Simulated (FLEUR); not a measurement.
# How the functional moves the magnetism of NaFeAs, part 4 of 4

Two starts of NaFeAs are run at each set of the functional. What moves?

FLEUR MaX-R8.1; several functionals; all-electron FLAPW, Dirac cores, scalar-relativistic bands.

So far, largest spin moment in the muffin-tin sphere (μB): step 2 (rung 1 (LDA (VWN)), start ferro ++, LDA LAPW, FLEUR) 2.37; step 8 (rung 4 (revPBE), start ferro ++, revPBE LAPW, FLEUR) 2.51; step 9 (rung 4 (revPBE), start antiferro +-, revPBE LAPW, FLEUR) 2.33; step 10 (rung 5 (Wu-Cohen GGA), start ferro ++, Wu-Cohen LAPW, FLEUR) 2.44; step 11 (rung 5 (Wu-Cohen GGA), start antiferro +-, Wu-Cohen LAPW, FLEUR) 2.23.

### Step 12. Set 6 (PW91), start ferro ++

Level of this step: PW91; all-electron FLAPW, Dirac cores, scalar-relativistic bands (FLEUR).

File inp.xml:

```
<?xml version="1.0" encoding="UTF-8" standalone="no"?>
<fleurInput fleurInputVersion="0.39">
   <comment>
      NaFeAs
   </comment>
   <calculationSetup>
      <cutoffs Kmax="3.6" Gmax="10.8" GmaxXC="10.8" numbands="0"/>
      <scfLoop itmax="90" minDistance="0.00002" maxIterBroyd="15" imix="Anderson" alpha="0.05" precondParam="0.0" spinf="2.0" sdNocoIR="T"/>
      <coreElectrons ctail="T" frcor="F" kcrel="0" coretail_lmax="0"/>
      <xcFunctional name="pw91" relativisticCorrections="F"/>
      <magnetism jspins="2"/>
      <soc l_soc="F" theta="0.0" phi="0.0" spav="F"/>
      <expertModes spex="0" secvar="F"/>
      <geometryOptimization l_f="F" forcealpha="1.0" forcemix="BFGS" epsdisp="0.00001" epsforce="0.00001"/>
      <ldaU l_linMix="F" mixParam="0.05" spinf="1.0"/>
   </calculationSetup>
   <cell>
      <bzIntegration valenceElectrons="80.0" mode="hist" fermiSmearingEnergy="0.00110248">
         <kPointListSelection listName="default-1"/>
         <xi:include xmlns:xi="http://www.w3.org/2001/XInclude" href="kpts.xml"> </xi:include>
      </bzIntegration>
      <xi:include xmlns:xi="http://www.w3.org/2001/XInclude" href="sym.xml"> </xi:include>
      <bulkLattice scale="1.0">
         <bravaisMatrix>
            <row-1>    7.3260292394899773     0.0000000000000000     0.0000000000000000</row-1>
            <row-2>    0.0000000000000000     7.3260292394899773     0.0000000000000000</row-2>
            <row-3>    0.0000000000000000     0.0000000000000000    13.8368888134948911</row-3>
         </bravaisMatrix>
      </bulkLattice>
   </cell>
   <atomSpecies>
      <species name="Sodium (Na)" element="Na" atomicNumber="11">
         <mtSphere radius="2.8" gridPoints="925" logIncrement="0.012"/>
         <atomicCutoffs lmax="10" lnonsphr="8"/>
         <electronConfig flipSpins="F">
            <coreConfig>(1s1/2)</coreConfig>
            <valenceConfig>(2s1/2) (2p1/2) (2p3/2) (3s1/2)</valenceConfig>
            <stateOccupation state="(3s1/2)" spinUp="0.500000" spinDown="0.500000"/>
         </electronConfig>
         <energyParameters s="3" p="3" d="3" f="4"/>
         <lo type="SCLO" l="0" n="2" eDeriv="0"/>
         <lo type="SCLO" l="1" n="2" eDeriv="0"/>
      </species>
      <species name="Iron (Fe) 2.801" element="Fe" atomicNumber="26">
         <mtSphere radius="2.3" gridPoints="761" logIncrement="0.016"/>
         <atomicCutoffs lmax="8" lnonsphr="6"/>
         <electronConfig flipSpins="F">
            <coreConfig>(1s1/2) (2s1/2) (2p1/2) (2p3/2)</coreConfig>
            <valenceConfig>(3s1/2) (3p1/2) (3p3/2) (4s1/2) (3d3/2) (3d5/2)</valenceConfig>
            <stateOccupation state="(3d3/2)" spinUp="1.4005" spinDown="0.9995"/>
            <stateOccupation state="(3d5/2)" spinUp="3.0" spinDown="0.6"/>
         </electronConfig>
         <energyParameters s="4" p="4" d="3" f="4"/>
         <lo type="SCLO" l="0" n="3" eDeriv="0"/>
         <lo type="SCLO" l="1" n="3" eDeriv="0"/>
      </species>
      <species name="Arsenic (As)" element="As" atomicNumber="33">
         <mtSphere radius="2.3" gridPoints="761" logIncrement="0.016"/>
         <atomicCutoffs lmax="8" lnonsphr="6"/>
         <electronConfig flipSpins="F">
            <coreConfig>(1s1/2) (2s1/2) (2p1/2) (2p3/2) (3s1/2) (3p1/2) (3p3/2)</coreConfig>
            <valenceConfig>(4s1/2) (3d3/2) (3d5/2) (4p1/2) (4p3/2)</valenceConfig>
            <stateOccupation state="(4p1/2)" spinUp="0.500000" spinDown="0.500000"/>
            <stateOccupation state="(4p3/2)" spinUp="1.000000" spinDown="1.000000"/>
         </electronConfig>
         <energyParameters s="4" p="4" d="3" f="4"/>
      </species>
   </atomSpecies>
   <atomGroups>
      <atomGroup species="Sodium (Na)">
         <relPos label="                   1">-1.000/4.000 1.000/4.000 .3571843000</relPos>
         <relPos label="                   2">1.000/4.000 -1.000/4.000 -.3571843000</relPos>
         <force calculate="T" relaxXYZ="TTT"/>
      </atomGroup>
      <atomGroup species="Iron (Fe) 2.801">
         <relPos label="                   3">-1.000/4.000 -1.000/4.000 .0000000000</relPos>
         <relPos label="                   4">1.000/4.000 1.000/4.000 .0000000000</relPos>
         <force calculate="T" relaxXYZ="TTT"/>
      </atomGroup>
      <atomGroup species="Arsenic (As)">
         <relPos label="                   5">1.000/4.000 -1.000/4.000 .2137191700</relPos>
         <relPos label="                   6">-1.000/4.000 1.000/4.000 -.2137191700</relPos>
         <force calculate="T" relaxXYZ="TTT"/>
      </atomGroup>
   </atomGroups>
   <output dos="F" band="F" slice="F">
      <bandDOS minEnergy="-.5*Htr" maxEnergy="0.5*Htr" sigma="0.015" storeEVData="T"/>
      <plotting iplot="0" polar="F">
         <plot TwoD="T" vec1="  1.0  0.0  0.0" vec2="  0.0  1.0  0.0" vec3="  0.0  0.0  1.0" zero="  0.0  0.0  0.0" file="plot"/>
      </plotting>
      <moessbauerParams electricFieldGradient="F" isomerShift="F" coreHyperfine="F" valenceHyperfine="F"/>
   </output>
</fleurInput>
```

File crystal.txt:

```
NaFeAs
&input film=F cartesian=F /
3.87676772000  0.00000000000  0.00000000000
0.00000000000  3.87676772000  0.00000000000
0.00000000000  0.00000000000  7.32216623000
1.8897261246
1.0 1.0 1.0

6
11 0.00000000000  0.50000000000  0.35718430000
11 0.50000000000  0.00000000000  0.64281570000
26 0.00000000000  0.00000000000  0.00000000000 : 2.801
26 0.50000000000  0.50000000000  0.00000000000 : 2.801
33 0.50000000000  0.00000000000  0.21371917000
33 0.00000000000  0.50000000000  0.78628083000

&kpt div1=8 div2=8 div3=4 gamma=T /
```

Run with:

```bash
OMP_NUM_THREADS=1 inpgen -f crystal.txt > inpgen.log  # inp.xml is then edited as shown
OMP_NUM_THREADS=1 mpirun -n 4 fleur_MPI > fleur.log
```

The log of the run:

```text
[banner, memory and clock lines left out]
Welcome to FLEUR        (www.flapw.de)
      MaX-Release 8.1          (www.max-centre.eu)

 ========== k-point set info ==========
 Selected k-point list: default-1
 k-point list type: mesh
 0 x 0 x 0
 Number of k points: 48

 [... set-up left out ...]
 Iteration:     1   Distance:      20.28305381 me/bohr^3
 Iteration:     2   Distance:       7.61408026 me/bohr^3
 Iteration:     3   Distance:       5.95064458 me/bohr^3
 Iteration:     4   Distance:       5.57866129 me/bohr^3
 Iteration:     5   Distance:       3.67244289 me/bohr^3
[...]
<sumOfEigenvalues value="    -4256.2058249525">
               <coreElectrons value="-4187.6993493474"/>
               <valenceElectrons value="-68.5064756051"/>
            </sumOfEigenvalues>
         [... left out ...]
            <freeEnergy value="-7394.5565000450"/>
            <extrapolationTo0K value="-7394.5563512207"/>
         </totalEnergy>
         <densityConvergence units="me/bohr^3">
            <chargeDensity spin="1" distance="0.0000111612"/>
            <chargeDensity spin="2" distance="0.0000080259"/>
            <overallChargeDensity distance="0.0000127987"/>
            <spinDensity distance="0.0000146345"/>
         </densityConvergence>
      </iteration>
```

It took 3.4 min on 4 MPI ranks of Arm Neoverse N1, shared host; peak memory 0.37 GiB; 14 min of CPU time.

Numbers from this step:

```
free energy                                                       : -201216.1330 eV
program's band gap on this mesh (in a metal only a level spacing) : 0.007132 eV
magnetization                                                     : 4.906 μB
final state                                                       : ferromagnetic, with opposed induced moments
largest moment                                                    : 2.458 μB
```

The largest moment moves by +0.02 μB from set 5, at 0.95 times its CPU time.

### Step 13. Set 6 (PW91), start antiferro +-

inp.xml, as its differences from that of step 12:

```diff
@@ -56,2 +56,15 @@
       </species>
+      <species name="Iron (Fe) -2.801" element="Fe" atomicNumber="26">
+         <mtSphere radius="2.3" gridPoints="761" logIncrement="0.016"/>
+         <atomicCutoffs lmax="8" lnonsphr="6"/>
+         <electronConfig flipSpins="F">
+            <coreConfig>(1s1/2) (2s1/2) (2p1/2) (2p3/2)</coreConfig>
+            <valenceConfig>(3s1/2) (3p1/2) (3p3/2) (4s1/2) (3d3/2) (3d5/2)</valenceConfig>
+            <stateOccupation state="(3d3/2)" spinUp="0.9995" spinDown="1.4005"/>
+            <stateOccupation state="(3d5/2)" spinUp="0.6" spinDown="3.0"/>
+         </electronConfig>
+         <energyParameters s="4" p="4" d="3" f="4"/>
+         <lo type="SCLO" l="0" n="3" eDeriv="0"/>
+         <lo type="SCLO" l="1" n="3" eDeriv="0"/>
+      </species>
       <species name="Arsenic (As)" element="As" atomicNumber="33">
@@ -70,4 +83,4 @@
       <atomGroup species="Sodium (Na)">
-         <relPos label="                   1">-1.000/4.000 1.000/4.000 .3571843000</relPos>
-         <relPos label="                   2">1.000/4.000 -1.000/4.000 -.3571843000</relPos>
+         <relPos label="                   1">.0000000000 1.000/2.000 .3571843000</relPos>
+         <relPos label="                   2">1.000/2.000 .0000000000 -.3571843000</relPos>
          <force calculate="T" relaxXYZ="TTT"/>
@@ -75,4 +88,7 @@
       <atomGroup species="Iron (Fe) 2.801">
-         <relPos label="                   3">-1.000/4.000 -1.000/4.000 .0000000000</relPos>
-         <relPos label="                   4">1.000/4.000 1.000/4.000 .0000000000</relPos>
+         <relPos label="                   3">.0000000000 .0000000000 .0000000000</relPos>
+         <force calculate="T" relaxXYZ="TTT"/>
+      </atomGroup>
+      <atomGroup species="Iron (Fe) -2.801">
+         <relPos label="                   4">1.000/2.000 1.000/2.000 .0000000000</relPos>
          <force calculate="T" relaxXYZ="TTT"/>
@@ -80,4 +96,4 @@
       <atomGroup species="Arsenic (As)">
-         <relPos label="                   5">1.000/4.000 -1.000/4.000 .2137191700</relPos>
-         <relPos label="                   6">-1.000/4.000 1.000/4.000 -.2137191700</relPos>
+         <relPos label="                   5">1.000/2.000 .0000000000 .2137191700</relPos>
+         <relPos label="                   6">.0000000000 1.000/2.000 -.2137191700</relPos>
          <force calculate="T" relaxXYZ="TTT"/>
```

crystal.txt, as its differences from that of step 12:

```diff
@@ -12,3 +12,3 @@
 26 0.00000000000  0.00000000000  0.00000000000 : 2.801
-26 0.50000000000  0.50000000000  0.00000000000 : 2.801
+26 0.50000000000  0.50000000000  0.00000000000 : -2.801
 33 0.50000000000  0.00000000000  0.21371917000
```

The log of the run:

```text
[banner, memory and clock lines left out]
Welcome to FLEUR        (www.flapw.de)
      MaX-Release 8.1          (www.max-centre.eu)

 ========== k-point set info ==========
 Selected k-point list: default-1
 k-point list type: mesh
 0 x 0 x 0
 Number of k points: 48

 [... set-up left out ...]
 Iteration:     1   Distance:      19.92585397 me/bohr^3
 Iteration:     2   Distance:       9.51850730 me/bohr^3
 Iteration:     3   Distance:       6.12839979 me/bohr^3
 Iteration:     4   Distance:       6.31798606 me/bohr^3
 Iteration:     5   Distance:       3.67331947 me/bohr^3
[...]
<sumOfEigenvalues value="    -4255.6839267695">
               <coreElectrons value="-4187.4409988306"/>
               <valenceElectrons value="-68.2429279389"/>
            </sumOfEigenvalues>
         [... left out ...]
            <freeEnergy value="-7394.5604528865"/>
            <extrapolationTo0K value="-7394.5602100450"/>
         </totalEnergy>
         <densityConvergence units="me/bohr^3">
            <chargeDensity spin="1" distance="0.0000083158"/>
            <chargeDensity spin="2" distance="0.0000100661"/>
            <overallChargeDensity distance="0.0000128527"/>
            <spinDensity distance="0.0000132576"/>
         </densityConvergence>
      </iteration>
```

Elapsed: 11 min, on 4 MPI ranks; peak memory 0.5 GiB; 43 min of CPU time.

Read from the output:

- free energy: -201216.2406 eV
- program's band gap on this mesh (in a metal only a level spacing): 0.01721 eV
- magnetization: 0 μB
- final state: antiferromagnetic
- largest moment: 2.254 μB

This start lies -53.8 meV a seeded atom from the first, a change of +0.2 meV since set 5; its largest moment is 2.25 μB.

### Step 14. The sets together

List, by row:

```
set    functional  state from the first start  state from the second start  second less first (meV a seeded atom)  moment, first (μB)  moment, second (μB)  CPU time (s), all starts
   1     LDA (VWN)               ferromagnetic            antiferromagnetic                                 -67.27               2.368                2.113                      3150
   2           PBE               ferromagnetic            antiferromagnetic                                 -46.81               2.479                2.281                      3491
   3        PBEsol               ferromagnetic            antiferromagnetic                                 -47.65               2.466                2.263                      2892
   4        revPBE               ferromagnetic            antiferromagnetic                                 -44.86               2.509                2.325                      3328
   5  Wu-Cohen GGA               ferromagnetic            antiferromagnetic                                 -53.96               2.442                2.231                      3371
   6          PW91               ferromagnetic            antiferromagnetic                                 -53.78               2.458                2.254                      3384
```

### Step 15. What came out

```yaml
range_of_the_moment_in_the_table_second_start: 2.11 to 2.33 μB
range_of_cpu_time: 48 min to 58 min
range_of_the_energy_difference: -67.3 to -44.9 meV a seeded atom
```

What this shows: For the second start the functionals give moments from 2.11 to 2.33 μB and energy differences from -67.3 to -44.9 meV a seeded atom, so the choice is one of physics, not of convergence; all use the same cell, so differences in their own lattice constants don't enter. The second start ends lower on every set. Differences are of free energies, so a wide smearing enters them.

[Logs and program files are shortened in this print: banners, set-up blocks, solver, clock and traceback lines can be left out without a mark of their own.]

[Logs are printed without paths, hosts, clocks, repeated set-up lines and the standing remarks that a program may print on its own settings, such as how far it seeks lower states.]

[Hosts, paths, dates, database ids (printed as entryN), source tags and the programs' standing remarks are cut or masked in the printed files.]

[Where a cell is said to come from a database of computed structures, the database is the Materials Project.]
